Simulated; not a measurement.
# Bands by layer and vacuum level of monolayer Tl4O3, part 3 of 4

Wanted: the bands by layer, the work function or ionisation potential, and valence spectra of monolayer Tl4O3. Spin–orbit coupling is left out of the bands unless a step names it.

DFT, PBEsol, plane-wave PAW, default files, scalar-relativistic.

So far, gap on the k-mesh (eV): step 3 (relaxing the atoms) 1.05.

### Step 4. Bands by layer (continued)

Regions along c: top from 12.6 to 19.0 Å, middle from 10.0 to 12.6 Å. The top region's edge passes close to a layer, so the weights are only a guide.

States with weight above 0.08 nearest the zero at Γ of the zone, within the window kept, -6.5 to 6.2 eV (levels that the program groups as degenerate share a row):

| E (eV) | weight, total | weight, top | weight, middle |
| --- | --- | --- | --- |
| -1.53 | 1.00 | 0.33 | 0.34 |
| -1.40 | 1.00 | 0.41 | 0.17 |
| -1.39 | 1.00 | 0.46 | 0.08 |
| -0.96 | 1.00 | 0.12 | 0.77 |
| -0.86 | 1.00 | 0.10 | 0.79 |
| -0.85 | 1.00 | 0.26 | 0.49 |
| -0.44 | 1.00 | 0.47 | 0.07 |
| -0.41 | 1.00 | 0.46 | 0.09 |
| -0.18 | 1.00 | 0.33 | 0.34 |
| 1.05 | 1.00 | 0.36 | 0.28 |

States with weight above 0.08 nearest the zero at Y of the zone, within the window kept, -6.5 to 6.2 eV (levels that the program groups as degenerate share a row):

| E (eV) | weight, total | weight, top | weight, middle |
| --- | --- | --- | --- |
| -3.20 | 2.00 | 0.62 | 0.77 |
| -2.90 | 2.00 | 0.72 | 0.55 |
| -2.27 | 2.00 | 0.78 | 0.45 |
| -2.10 | 2.00 | 0.74 | 0.53 |
| -1.45 | 2.00 | 0.63 | 0.74 |
| -1.02 | 2.00 | 0.31 | 1.37 |
| -0.68 | 2.00 | 0.85 | 0.29 |
| -0.38 | 2.00 | 0.62 | 0.76 |
| 1.53 | 2.00 | 0.72 | 0.56 |
| 2.13 | 2.00 | 0.72 | 0.57 |

States with weight above 0.08 nearest the zero at S of the zone, within the window kept, -6.5 to 6.2 eV (levels that the program groups as degenerate share a row):

| E (eV) | weight, total | weight, top | weight, middle |
| --- | --- | --- | --- |
| -2.56 | 2.00 | 0.85 | 0.30 |
| -2.46 | 2.00 | 0.74 | 0.51 |
| -1.98 | 2.00 | 0.47 | 1.05 |
| -1.56 | 2.00 | 0.45 | 1.11 |
| -1.14 | 2.00 | 0.57 | 0.86 |
| -0.81 | 2.00 | 0.65 | 0.70 |
| 0.00 | 2.00 | 0.93 | 0.15 |
| 2.05 | 2.00 | 0.88 | 0.25 |
| 2.41 | 2.00 | 0.60 | 0.79 |
| 2.91 | 2.00 | 0.46 | 1.09 |

The largest force component on a free atom is 0.092 eV/Å. The relaxation held a dispersion term that this run leaves out, so the two needn't agree; the term doesn't enter the levels.

### Step 5. Before relaxation

The unrelaxed cell shows how much of the result comes from relaxation.

Contents of input.yaml:

```yaml
crystal:
  lattice:
    - [7.746714752, 0.0, 0.0]
    - [0.0, 3.5029154, 0.0]
    - [0.0, 0.0, 22.6284215251]
  atoms:
    - { symbol: Tl, position: [0.361468224, 0.25, 0.66855841] }
    - { symbol: Tl, position: [0.905325811, 0.25, 0.659726435] }
    - { symbol: O, position: [0.136349502, 0.75, 0.648496681] }
    - { symbol: Tl, position: [0.626594293, 0.75, 0.55903536] }
    - { symbol: O, position: [0.350415817, 0.25, 0.550271247] }
    - { symbol: Tl, position: [0.142010613, 0.75, 0.549971403] }
    - { symbol: O, position: [0.94926416, 0.25, 0.546103899] }
    - { symbol: O, position: [0.579833347, 0.75, 0.453896101] }
    - { symbol: Tl, position: [0.387086893, 0.25, 0.450028597] }
    - { symbol: O, position: [0.178681689, 0.75, 0.449728753] }
    - { symbol: Tl, position: [0.902503214, 0.25, 0.44096464] }
    - { symbol: O, position: [0.392748005, 0.25, 0.351503319] }
    - { symbol: Tl, position: [0.623771696, 0.75, 0.340273565] }
    - { symbol: Tl, position: [0.167629283, 0.75, 0.33144159] }
kpoints:
  mp_grid: { grid: [4, 8, 1] }
scf:
  occupations: { method: fermi_dirac, width: 0.02 }
  n_extra_bands: 17
hamiltonian:
  xc: pbesol
  pseudopotentials: { kind: paw }
output:
  forces: true
  write_potential: true
  volumetric_format: []
  dos:
    projected: true
    de: 0.05
    e_range: [-30, 12]
    method: { smearing: { sigma: 0.12, scheme: gaussian } }
  eigenstates:
    kpoints:
      - [0.5, 0.0, 0.0]
      - [0.41666667, 0.0, 0.0]
      - [0.33333333, 0.0, 0.0]
      - [0.25, 0.0, 0.0]
      - [0.16666667, 0.0, 0.0]
      - [0.08333333, 0.0, 0.0]
      # [... 28 more points ...]
      - [0.5, 0.08333333, 0.0]
      - [0.5, 0.04166667, 0.0]
    e_range: [-8.0, 6.0]
    unfold:
      supercell_matrix: [[1, 0, 0], [0, 1, 0], [0, 0, 1]]
      layers:
        axis: 3
        edges: [0.154673, 0.443047, 0.443147, 0.556852, 0.556952, 0.845326]
```

The run is started by

```sh
> dft run input.yaml --threads 4 --pin off --max-ram 14336MiB --backend cpu --events-out ev --progress --plain --runs-dir out
```

Numbers of over 12 decimals in the logs are rounded to 6 here.

Log:

```text
[...]
Crystal: 14 atoms, lattice volume = 614.047 Å³
Basis set: ecut = 420 eV, 11989 PW (Γ), exchange–correlation on 108×48×320 points (8 copies of the dense FFT grid, shifted against one another)
Bands: 87, of which v1, the nominal top of the filled ones, is band 70 counted from 1 (69 counted from 0)
Symmetry: 4 space group operations
[...]
k-points: 15 of 32
[...]
SCF iter   1: F=—  HF=-93723.869010 eV  |F-HF|=—  |Δ(HF+E_count)|=         —  Δρ=1.03e-2  dr2=8.02e-1  ethr=1.77e-3  ⟨swp⟩=6.1  Hψ=5258  notcnv=0  defer=70
[...]
SCF iter  10: F=-93723.731401 eV  HF=-93723.731401 eV  |F-HF|=1.15e-8  |Δ(HF+E_count)|=   1.24e-7  Δρ=1.33e-6  dr2=1.04e-8  ethr=7.14e-11  ⟨swp⟩=18.8  Hψ=10528  notcnv=0
SCF 1 converged in 10 iterations: F = -93723.731401 eV  dr2 = 1.04e-8
[...]
WARN: The output density's exchange-correlation potential varies sharply where the density is thin. Do not read a vacuum level from v_tot or v_xc, or from such a field of the output density. On a cell that repeats whose density bears no net charge and no dipole along the vacuum's axis use v_es (v_loc + v_h of the components); under efield.dipole_correction with no amplitude use v_es + v_field, which holds any externa [...]
SCF converged after 10 iterations
Free energy (F): -93723.731401 eV
[...]
Internal energy: -93723.731401 eV  (E = F + TS)
E sigma→0 (E₀):  -93723.731401 eV
Fermi energy:    1.686021 eV
[...]
--- Forces (eV/Å), atoms counted from 1 ---
  atom   1  Tl    -0.15723787    -0.00000000    -0.20397570
  atom   2  Tl     0.04250961     0.00000000    -0.13224737
  atom   3  O      0.10279925     0.00000000     0.03865320
  atom   4  Tl    -0.01986292    -0.00000000    -0.03916946
  atom   5  O      0.01696452    -0.00000000     0.06202181
  atom   6  Tl    -0.00129605    -0.00000000    -0.00222457
  atom   7  O     -0.01836530     0.00000000     0.01235245
  atom   8  O      0.01836530    -0.00000000    -0.01235245
  atom   9  Tl     0.00129605     0.00000000     0.00222457
  atom  10  O     -0.01696452     0.00000000    -0.06202181
  atom  11  Tl     0.01986292     0.00000000     0.03916946
  atom  12  O     -0.10279925    -0.00000000    -0.03865320
  atom  13  Tl    -0.04250961    -0.00000000     0.13224737
  atom  14  Tl     0.15723787     0.00000000     0.20397570
  max |Σ_I F_I| component: 0.00e0 eV/Å
--- Band table (eV; the first three rows and the last of 15) ---
  k-point 0: bands = [... 66 lower, 0.4534, 0.7104, 0.7222, 0.9575, 2.2338, 3.0942, 3.5027, 3.6543, ... 13 higher]
  k-point 1: bands = [... 66 lower, 0.4078, 0.7334, 0.7585, 0.8956, 2.6716, 3.3983, 3.6864, 3.9181, ... 13 higher]
  k-point 2: bands = [... 66 lower, 0.3843, 0.6116, 0.6448, 0.7983, 3.3924, 3.9682, 4.0051, 4.1446, ... 13 higher]
  k-point 14: bands = [... 66 lower, 0.4068, 0.4068, 1.1176, 1.1176, 3.2110, 3.2110, 3.6302, 3.6302, ... 13 higher]
```

Wall time 51 s (4 threads of Arm Neoverse V2, shared host); peak memory 2.1 GiB; 3.4 min of CPU time.

Numbers from this step:

* free energy: -93723.7314 eV
* Fermi energy: 1.686 eV
* gap on the k-mesh: 1.116 eV
* share of occupied states in no projected shell: 0.0022 of the occupied states in the window
* ionisation potential, upper face: 4.641 eV
* upper vacuum level less the lowest empty level (Kohn–Sham affinity): 3.525 eV
* ionisation potential, lower face: 4.641 eV

A(k,E), total over k along the path and E. Zero: valence-band maximum.

Ten even steps from '_' (0.21 eV⁻¹) to '@' (7.54 eV⁻¹), each cell a mean:
```
==----==--::----::==----====--::--++++++++==========----==++++++==++======
******==----------==****++--::--++++====++++++====++++==----++####++******
--====------------::::====++**++----------------------==--==++======------
++--::::::..........::==****++==--::..............::::--==++====----====++
::--==------========++========++++++++++====--::::::--==****++====------::
============----------====++==--........::--==++****##%%**====----========
::::::::------------::::::::::--==--::------==++++++==::....::::::::::::::
::::::::::..............______..::----------::::....____________......::::
________..........________________......__________________________________
________________________________________________..________________________
::::------============----::::::----------====------========------------::
%%%%%%%%%%######**++++++**####****####****++++++++++++**######******##%%%%
@@@@@@@@%%%%%%%%@@@@@@%%%%##%%%%##++====++++**++++**********####%%@@@@@@@@
++++++++++++++++++****####**++====++****************++======++++++++++++++
------------------------==++++****++++++++**********++++====--------------
......................::::::::::--==========================------::::....
..........::::::........__....::--==++++==------------::::::::............
--------::::::::::::::::--========--::::--------------::------------------
++++++++========++++****++++++==--------------======++++**++====++++++++++
::::::------------==========------------------------------======----::::::
::::::::::::::::::....__________________________________________..::::::::
__________________________________________________________________________
```
Columns: k along the path (Å⁻¹) from 0 to 2.60 (not evenly spaced); rows upwards: E (eV) from -7.13 to 6.27.

Peaks of A(k,E) at the labelled points: for each region the eleven nearest the zero at most, each over 6 % of that point's highest, and the highest may be left out; weight and spread sum the levels within three half widths or 0.3 eV, so near peaks share levels. Peaks of the spectral function, the first 40 of 132 rows:

| point | weight on | E (eV) | A (1/eV) | weight near the peak | rms spread of levels (eV) |
| --- | --- | --- | --- | --- | --- |
| X | total | -5.25 | 4.976 | 5 | 0.269 |
| X | total | -4.75 | 4.004 | 5 | 0.382 |
| X | total | -4.21 | 2.426 | 3 | 0.258 |
| X | total | -3.39 | 2.141 | 1 | 0 |
| X | total | -2.39 | 3.878 | 3 | 0.277 |
| X | total | -1.27 | 8.694 | 11 | 0.343 |
| X | total | -0.93 | 7.893 | 10 | 0.326 |
| X | total | 1.55 | 2.099 | 2 | 0.273 |
| X | total | 2.09 | 2.235 | 2 | 0.273 |
| X | total | 2.95 | 4.63 | 4 | 0.211 |
| X | total | 4.29 | 5.081 | 4 | 0.172 |
| X | top | -5.23 | 1.456 | 1.643 | 0.274 |
| X | top | -4.73 | 1.544 | 1.794 | 0.373 |
| X | top | -4.21 | 0.929 | 1.217 | 0.253 |
| X | top | -3.41 | 0.777 | 0.377 | 0 |
| X | top | -2.41 | 1.058 | 0.742 | 0.273 |
| X | top | -1.27 | 3.061 | 3.116 | 0.291 |
| X | top | -0.47 | 1.428 | 1.43 | 0.237 |
| X | top | 1.55 | 0.634 | 0.575 | 0.273 |
| X | top | 2.09 | 0.664 | 0.575 | 0.273 |
| X | top | 2.95 | 1.833 | 1.62 | 0.212 |
| X | top | 4.29 | 2.156 | 1.762 | 0.172 |
| X | middle | -5.27 | 2.064 | 1.71 | 0.216 |
| X | middle | -4.21 | 0.565 | 0.566 | 0.279 |
| X | middle | -3.39 | 0.585 | 0.246 | 0 |
| X | middle | -2.35 | 1.787 | 1.512 | 0.275 |
| X | middle | -1.67 | 2.692 | 2.35 | 0.221 |
| X | middle | -0.89 | 3.827 | 3.934 | 0.28 |
| X | middle | 1.55 | 0.816 | 0.849 | 0.273 |
| X | middle | 2.09 | 0.887 | 0.849 | 0.273 |
| X | middle | 2.95 | 0.897 | 0.722 | 0.206 |
| X | middle | 4.27 | 0.452 | 0.308 | 0.17 |
| X | middle | 5.45 | 0.834 | 0.762 | 0.233 |
| Γ | total | -3.45 | 2.195 | 1 | 0 |
| Γ | total | -2.41 | 4.079 | 4 | 0.288 |
| Γ | total | -1.77 | 5.917 | 7 | 0.23 |
| Γ | total | -1.35 | 7.729 | 8 | 0.331 |
| Γ | total | -0.71 | 6.545 | 8 | 0.384 |
| Γ | total | -0.45 | 5.774 | 6 | 0.22 |
| Γ | total | 1.11 | 2.056 | 1 | 0 |

From the valence-band maximum. Table of planar mean, electrostatic potential by z:

z (Å), planar mean, electrostatic potential (eV) and a bar from the least value:
```
      0.0        4.6 ##############################
      0.5        4.6 ##############################
      1.0        4.6 ##############################
      1.5        4.6 ##############################
      2.0        4.6 ##############################
      2.5        4.6 ##############################
      3.0        4.6 ##############################
      3.5        4.6 ##############################
      4.0        4.6 ##############################
      4.5        4.6 ##############################
      5.0        4.6 ##############################
      5.5        4.5 ##############################
      6.0        4.2 #############################
      6.5        2.7 ##########################
      7.0       -2.7 ################
      7.5       -7.8 ######
      8.0       -7.4 #######
      8.5       -0.2 #####################
      9.0        1.9 #########################
      9.5       -3.4 ###############
     10.0      -10.3 #
     10.5       -8.3 #####
     11.0        0.6 ######################
     11.5        1.7 ########################
     12.0       -6.1 #########
     12.5      -10.9 
     13.0       -5.5 ##########
     13.5        1.2 #######################
     14.0        1.3 ########################
     14.5       -5.9 ##########
     15.0       -8.4 #####
     15.5       -4.3 #############
     16.0        1.8 ########################
     16.5        4.0 #############################
     17.0        4.5 ##############################
     17.5        4.6 ##############################
     18.0        4.6 ##############################
     18.5        4.6 ##############################
     19.0        4.6 ##############################
     19.5        4.6 ##############################
     20.0        4.6 ##############################
     20.5        4.6 ##############################
     21.0        4.6 ##############################
     21.5        4.6 ##############################
     22.0        4.6 ##############################
```

Levels are drawn here with a half width of 0.2 eV, so heights of A(k,E) don't compare between steps with other widths.

The two runs compared:

| quantity | this run | base run | difference |
| --- | --- | --- | --- |
| ionisation potential, upper face (eV) | 4.6414 | 4.7228 | -0.0814 |
| upper vacuum level less the lowest empty level (Kohn–Sham affinity) (eV) | 3.5252 | 3.6733 | -0.148 |
| gap on the k-mesh (eV) | 1.1162 | 1.0496 | 0.0666 |

One result that differs is the gap on the k-mesh, 1.12 eV against 1.05 eV.

(Part 3 of 4 ends here.)

[Logs are printed without paths, hosts, clocks, repeated set-up lines and the standing remarks that a program may print on its own settings, such as how far it seeks lower states.]

[Hosts, paths, dates, database ids (printed as entryN), source tags and the programs' standing remarks are cut or masked in the printed files.]

[Maps of the electrostatic potential energy from the program leave out the sawtooth potential of an applied field or a dipole correction, so their vacuum need not be flat; work functions include it.]
